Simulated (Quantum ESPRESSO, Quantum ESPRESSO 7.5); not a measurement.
# V(110): thickness series by an ASE script

Aim: how the work function and the surface energy of V(110) settle with the number of layers.

Main program and level: Quantum ESPRESSO 7.5; plane-wave DFT, PBE, GBRV ultrasoft pseudopotentials.

The experiments to compare with:

For V (polycrystalline sample, no single face), “Anisotropic work function of elemental crystals” (2019, arxiv:1902.07811) quotes earlier work: work function, loosely compared (polycrystalline sample, no single face) 4.3 eV.

### Step 1. Set-up

The cell holds 8 atoms: 8 V. Its edges and angles: a = 2.615 Å, b = 2.615 Å, c = 29.948 Å, α = 90.0°, β = 90.0°, γ = 70.5°. It derives from V. Vacuum lies along c.

Coordinates:

```
CELL_PARAMETERS angstrom
2.13546 -1.51000 0.00000
2.13546 1.51000 0.00000
0.00000 0.00000 29.94824
ATOMIC_POSITIONS crystal
V 0.00000 0.00000 0.25043
V 0.50000 0.50000 0.32174
V 0.00000 0.00000 0.39304
V 0.50000 0.50000 0.46435
V 0.00000 0.00000 0.53565
V 0.50000 0.50000 0.60696
V 0.00000 0.00000 0.67826
V 0.50000 0.50000 0.74957
```

### Step 2. The script

ASE writes the inputs, starts pw.x and reads the results. Under ESM bc1 the zero of energy of a symmetric slab is the vacuum, so the work function is minus the Fermi level.

The input, run.py:

```python
import json
import numpy as np
from ase.build import bcc110
from ase.calculators.espresso import Espresso, EspressoProfile

profile = EspressoProfile(command='mpirun -n 4 pw.x -nk 4', pseudo_dir='../pseudo')
pseudopotentials = {'V': 'v_pbe_v1.4.uspp.F.UPF'}
system = {'ecutwfc': 40, 'ecutrho': 200, 'occupations': 'smearing', 'smearing': 'mv', 'degauss': 0.02}


def calculator(name, kpts, **extra):
    data = dict(control=dict(tprnfor=True, verbosity='high', disk_io='none'),
                system=system | extra,
                electrons=dict(conv_thr=1e-07, mixing_beta=0.4, mixing_mode='local-TF',
                               electron_maxstep=100))
    return Espresso(profile=profile, directory=name, pseudopotentials=pseudopotentials, kpts=kpts, input_data=data)


def centre(atoms):
    z = atoms.positions[:, 2]
    atoms.positions[:, 2] -= (z.max() + z.min()) / 2  # ESM wants the slab about z = 0
    return atoms


rows = []
for n in [3, 4, 5, 6, 7, 8]:
    slab = centre(bcc110('V', size=(1, 1, n), a=3.02, vacuum=7.5, periodic=True))
    slab.set_initial_magnetic_moments([0.0] * n)
    slab.calc = calculator(f'n{n}', (12, 14, 1), assume_isolated='esm', esm_bc='bc1')
    energy = slab.get_potential_energy()
    work = -slab.calc.get_fermi_level()
    force = slab.get_forces()[-1, 2]
    rows.append([n, energy, work, force])
    print(f'{n} layers: E = {energy:.5f} eV, work function {work:.3f} eV, force on the top atom {force:+.3f} eV/A')

n, energy = np.array(rows)[:, :2].T
slope, offset = np.polyfit(n[1:], energy[1:], 1)
area = np.linalg.norm(np.cross(*slab.cell[:2]))
gamma = offset / (2 * area) * 16.0218
print(f'bulk energy from the slope {slope:.5f} eV an atom; unrelaxed surface energy {gamma:.3f} J/m^2')
json.dump(dict(rows=rows, slope=slope, gamma=gamma), open('result.json', 'w'))
```

On the command line:

```console
> OMP_NUM_THREADS=1 python run.py
```

What it wrote:

```text
3 layers: E = -5919.45320 eV, work function 4.834 eV, force on the top atom -0.596 eV/A
4 layers: E = -7893.29585 eV, work function 4.822 eV, force on the top atom -0.595 eV/A
5 layers: E = -9867.11962 eV, work function 4.804 eV, force on the top atom -0.590 eV/A
6 layers: E = -11840.95331 eV, work function 4.811 eV, force on the top atom -0.590 eV/A
7 layers: E = -13814.78825 eV, work function 4.814 eV, force on the top atom -0.591 eV/A
8 layers: E = -15788.62360 eV, work function 4.809 eV, force on the top atom -0.598 eV/A
bulk energy from the slope -1973.83241 eV an atom; unrelaxed surface energy 2.532 J/m^2
```

Wall time 26 min (4 MPI ranks of Arm Neoverse V2, shared host); peak memory 1.1 GiB; 1.7 h of CPU time.

The input that ASE wrote for the first run, and its log:

```
&CONTROL
   verbosity        = 'high'
   tprnfor          = .true.
   disk_io          = 'none'
   pseudo_dir       = '../pseudo'
/
&SYSTEM
   ecutwfc          = 40
   ecutrho          = 200
   occupations      = 'smearing'
   degauss          = 0.02
   smearing         = 'mv'
   assume_isolated  = 'esm'
   esm_bc           = 'bc1'
   ntyp             = 1
   nat              = 3
   ibrav            = 0
/
&ELECTRONS
   electron_maxstep = 100
   conv_thr         = 1e-07
   mixing_mode      = 'local-TF'
   mixing_beta      = 0.4
/
&IONS
/
&CELL
/
&FCP
/
&RISM
/
ATOMIC_SPECIES
V 50.9415 v_pbe_v1.4.uspp.F.UPF

K_POINTS automatic
12 14 1  0 0 0

CELL_PARAMETERS angstrom
3.02000000000000 0.00000000000000 0.00000000000000
1.51000000000000 2.13546247918337 0.00000000000000
0.00000000000000 0.00000000000000 19.27092495836675

ATOMIC_POSITIONS angstrom
V 0.0000000000 0.0000000000 -2.1354624792  
V 0.0000000000 2.1354624792 0.0000000000  
V 0.0000000000 0.0000000000 2.1354624792
```

```text
Program PWSCF v.7.5 starts
[citation notice left out]

     Parallel version (MPI & OpenMP), running on       4 processor cores
     Number of MPI processes:                 4
     Threads/MPI process:                     1

     MPI processes distributed on     1 nodes
[... 1 line left out ...]

Warning: card &CELL ignored
Warning: card &FCP ignored
Warning: card &RISM ignored

     Current dimensions of program PWSCF are:
     Max number of different atomic species (ntypx) = 10
     Max number of k-points (npk) =  40000
     Max angular momentum in pseudopotentials (lmaxx) =  4
     Message from routine setup:
     using ibrav=0 with symmetry is DISCOURAGED, use correct ibrav instead

     K-points division:     npool     =       4
     Subspace diagonalization in iterative solution of the eigenvalue problem:
     a serial algorithm will be used

     G-vector sticks info
     --------------------
     sticks:   dense  smooth     PW     G-vecs:    dense   smooth      PW
     Sum         367     283     99                39989    28481    5965

     Using Slab Decomposition

     bravais-lattice index     =            0
     lattice parameter (alat)  =       5.7070  a.u.
     unit-cell volume          =     838.6834 (a.u.)^3
     number of atoms/cell      =            3
     number of atomic types    =            1
     number of electrons       =        39.00
     number of Kohn-Sham states=           24
     kinetic-energy cutoff     =      40.0000  Ry
     charge density cutoff     =     200.0000  Ry
     scf convergence threshold =      1.0E-07
     mixing beta               =       0.4000
     number of iterations used =            8  local-TF  mixing
     Exchange-correlation=  SLA  PW   PBX  PBC
                           (   1   4   3   4   0   0   0)

     Effective Screening Medium Method
     =================================
     Boundary Conditions: Vacuum-Slab-Vacuum
     total charge in unit cell        =   0.0000
     grid points for fit at edges     =        4

[... 10 lines left out ...]
     PseudoPot. # 1 for V  read from file:
     ../pseudo/v_pbe_v1.4.uspp.F.UPF
     Pseudo is Ultrasoft + core correction, Zval = 13.0
     Generated by new atomic code, or converted to UPF format
     Using radial grid of  853 points,  6 beta functions with:
                l(1) =   0
                l(2) =   0
                l(3) =   1
                l(4) =   1
                l(5) =   2
                l(6) =   2
     Q(r) pseudized with  8 coefficients,  rinner =    1.100   1.100   1.100
                                                       1.100   1.100

     atomic species   valence    mass     pseudopotential
     V                13.00    50.94150     V ( 1.00)

      8 Sym. Ops., with inversion, found

                                    s                        frac. trans.

      isym =  1     identity

[... 302 lines left out ...]

     Estimated max dynamical RAM per process >      86.67 MB

     Estimated total dynamical RAM >     317.38 MB

     Check: negative core charge=   -0.000003

     Initial potential from superposition of free atoms

     starting charge      38.9963, renormalised to      39.0000

     negative rho (up, down):  3.664E-03 0.000E+00
     Starting wfcs are   30 randomized atomic wfcs

     total cpu time spent up to now is        1.1 secs

     per-process dynamical memory:    57.9 Mb

     Self-consistent Calculation

     iteration #  1     ecut=    40.00 Ry     beta= 0.40
     Davidson diagonalization with overlap

---- Real-time Memory Report at c_bands before calling an iterative solver
            84 MiB given to the printing process from OS
            56 MiB allocation reported by mallinfo(arena+hblkhd)
[... 1 line left out ...]
------------------
     ethr =  1.00E-02,  avg # of iterations =  2.2

     negative rho (up, down):  3.628E-03 0.000E+00

     total cpu time spent up to now is        3.1 secs

     total energy              =    -434.79324980 Ry
     estimated scf accuracy    <       1.74919075 Ry

     iteration #  2     ecut=    40.00 Ry     beta= 0.40
[... 1 line left out ...]

---- Real-time Memory Report at c_bands before calling an iterative solver
           118 MiB given to the printing process from OS
            90 MiB allocation reported by mallinfo(arena+hblkhd)
[... 1 line left out ...]
------------------
[... 1 line left out ...]

     negative rho (up, down):  3.845E-03 0.000E+00

[... 1 line left out ...]

     total energy              =    -434.97312722 Ry
     estimated scf accuracy    <       0.27976073 Ry

[... 242 lines left out ...]
     iteration # 21     ecut=    40.00 Ry     beta= 0.40
[... 1 line left out ...]

---- Real-time Memory Report at c_bands before calling an iterative solver
           126 MiB given to the printing process from OS
            97 MiB allocation reported by mallinfo(arena+hblkhd)
[... 1 line left out ...]
------------------
     c_bands:  1 eigenvalues not converged
     c_bands:  1 eigenvalues not converged
[... 1 line left out ...]

     negative rho (up, down):  5.042E-03 0.000E+00

[... 1 line left out ...]

     total energy              =    -435.07182776 Ry
     estimated scf accuracy    <       0.00000057 Ry

     iteration # 22     ecut=    40.00 Ry     beta= 0.40
[... 1 line left out ...]

---- Real-time Memory Report at c_bands before calling an iterative solver
           126 MiB given to the printing process from OS
            97 MiB allocation reported by mallinfo(arena+hblkhd)
[... 1 line left out ...]
------------------
     c_bands:  1 eigenvalues not converged
     c_bands:  1 eigenvalues not converged
     c_bands:  1 eigenvalues not converged
[... 1 line left out ...]

     negative rho (up, down):  5.042E-03 0.000E+00

[... 1 line left out ...]

     End of self-consistent calculation

          k = 0.0000 0.0000 0.0000 (  3533 PWs)   bands (ev):

   -68.7544 -68.7162 -68.6111 -42.8703 -42.6309 -42.3075 -42.2748 -42.2529
   -42.1055 -42.1050 -42.0968 -42.0961 -10.7881  -9.2648  -8.1382  -5.8594
    -5.3918  -5.2095  -5.0555  -4.8115  -4.6491  -4.1032  -3.9208  -2.9456

     occupation numbers
     1.0000   1.0000   1.0000   1.0000   1.0000   1.0000   1.0000   1.0000
     1.0000   1.0000   1.0000   1.0000   1.0000   1.0000   1.0000   1.0000
     1.0371   1.0830   0.9538   0.3449   0.0830   0.0000   0.0000   0.0000

[... 319 lines left out ...]
     1.0063   1.0278   1.0605   1.0827   1.
```

This step gave:

- surface energy: 2.532 J/m²
- work function of the thickest slab: 4.809 eV

Work function against layers:

```csv
layers,work function (eV)
3.00,4.83
4.00,4.82
5.00,4.80
6.00,4.81
7.00,4.81
8.00,4.81
```

The force on the top atom along the normal by layers:

```csv
layers,force on the top atom along the normal (eV/Å)
3.00,-0.596
4.00,-0.595
5.00,-0.590
6.00,-0.590
7.00,-0.591
8.00,-0.598
```

The energy less the bulk line's slope by layers:

```csv
layers,energy less the bulk line's slope (meV)
3.00,2044
4.00,2034
5.00,2042
6.00,2041
7.00,2039
8.00,2036
```

### Step 3. The script: PBE, PseudoDojo norm-conserving

Level of this step: plane-wave DFT, PBE, PseudoDojo norm-conserving pseudopotentials (Quantum ESPRESSO 7.5).

run.py, as its differences from the input of step 2:

```diff
@@ -6,4 +6,4 @@
 profile = EspressoProfile(command='mpirun -n 4 pw.x -nk 4', pseudo_dir='../pseudo')
-pseudopotentials = {'V': 'v_pbe_v1.4.uspp.F.UPF'}
-system = {'ecutwfc': 40, 'ecutrho': 200, 'occupations': 'smearing', 'smearing': 'mv', 'degauss': 0.02}
+pseudopotentials = {'V': 'V.dojo-sr-pbe-0.4.1-standard.upf'}
+system = {'ecutwfc': 76, 'ecutrho': 304, 'occupations': 'smearing', 'smearing': 'mv', 'degauss': 0.02}
```

On the command line:

```console
> OMP_NUM_THREADS=1 python run.py
```

What it wrote:

```text
3 layers: E = -6023.22339 eV, work function 4.836 eV, force on the top atom -0.598 eV/A
4 layers: E = -8031.65353 eV, work function 4.822 eV, force on the top atom -0.587 eV/A
5 layers: E = -10040.06456 eV, work function 4.807 eV, force on the top atom -0.591 eV/A
6 layers: E = -12048.48548 eV, work function 4.813 eV, force on the top atom -0.589 eV/A
7 layers: E = -14056.90767 eV, work function 4.814 eV, force on the top atom -0.590 eV/A
8 layers: E = -16065.33031 eV, work function 4.812 eV, force on the top atom -0.595 eV/A
bulk energy from the slope -2008.41967 eV an atom; unrelaxed surface energy 2.521 J/m^2
```

Run time: 89 min. Hardware: 4 MPI ranks; peak memory 2 GiB; 5.9 h of CPU time.

Numbers from this step:

- surface energy: 2.521 J/m²
- work function of the thickest slab: 4.812 eV

Table of work function by layers:

```csv
layers,work function (eV)
3.00,4.84
4.00,4.82
5.00,4.81
6.00,4.81
7.00,4.81
8.00,4.81
```

Force on the top atom along the normal against layers:

```csv
layers,force on the top atom along the normal (eV/Å)
3.00,-0.598
4.00,-0.587
5.00,-0.591
6.00,-0.589
7.00,-0.590
8.00,-0.595
```

The energy less the bulk line's slope by layers:

```csv
layers,energy less the bulk line's slope (meV)
3.00,2036
4.00,2025
5.00,2034
6.00,2033
7.00,2030
8.00,2027
```

### Step 4. A check by hand

γ = (E_N − N e_bulk)/(2A). The excess of the thickest slab is 2.036 eV and A = 6.449 Å²: 2.036/(2 × 6.449) × 16.02 = 2.53 J/m² (1 eV/Å² = 16.02 J/m²); the fit's intercept gives 2.53.

### Step 5. Outcome

```json
{
  "work function of the thickest slab, PBE, GBRV ultrasoft": "4.81 eV",
  "unrelaxed surface energy, PBE, GBRV ultrasoft": "2.53 J/m²",
  "work function of the thickest slab, PBE, PseudoDojo norm-conserving": "4.81 eV",
  "unrelaxed surface energy, PBE, PseudoDojo norm-conserving": "2.52 J/m²"
}
```

What this shows: The thickest slab gives a work function of 4.81 eV and the series an unrelaxed surface energy of 2.53 J/m² (PBE, GBRV ultrasoft). The work function swings by 0.03 eV over 3 to 8 layers and by 0.01 eV over the last step; confined states crossing the Fermi level and the finite mesh both contribute. From 3 layers on it stays within 0.1 eV. The force on the top atom of the thickest slab points inwards (0.60 eV/Å). The slabs are cut from the bulk at the tabulated lattice constant and not relaxed; the surface energy comes from a straight line through the energies of all but the thinnest slab.

Calculation against experiment:

| quantity | measured | PBE, GBRV | PBE, PseudoDojo |
| --- | --- | --- | --- |
| work function, loosely compared (polycrystalline sample, no single face) (eV) | 4.3 | 4.81 (+0.51 eV) | 4.81 (+0.51 eV) |

Measured values from arxiv:1902.07811 (2019).

How well it matches: The magnetic state of these runs (no moments) need not be that of the sample, so the match is not graded. A polycrystal averages over faces, so this is a loose comparison.

[Logs are printed without paths, hosts, clocks, repeated set-up lines and the standing remarks that a program may print on its own settings, such as how far it seeks lower states.]

[Hosts, paths, dates, database ids (printed as entryN), source tags and the programs' standing remarks are cut or masked in the printed files.]

[Maps of the electrostatic potential energy from the unnamed code leave out the sawtooth potential of an applied field or a dipole correction, so their vacuum need not be flat; planar profiles and work functions include it.]
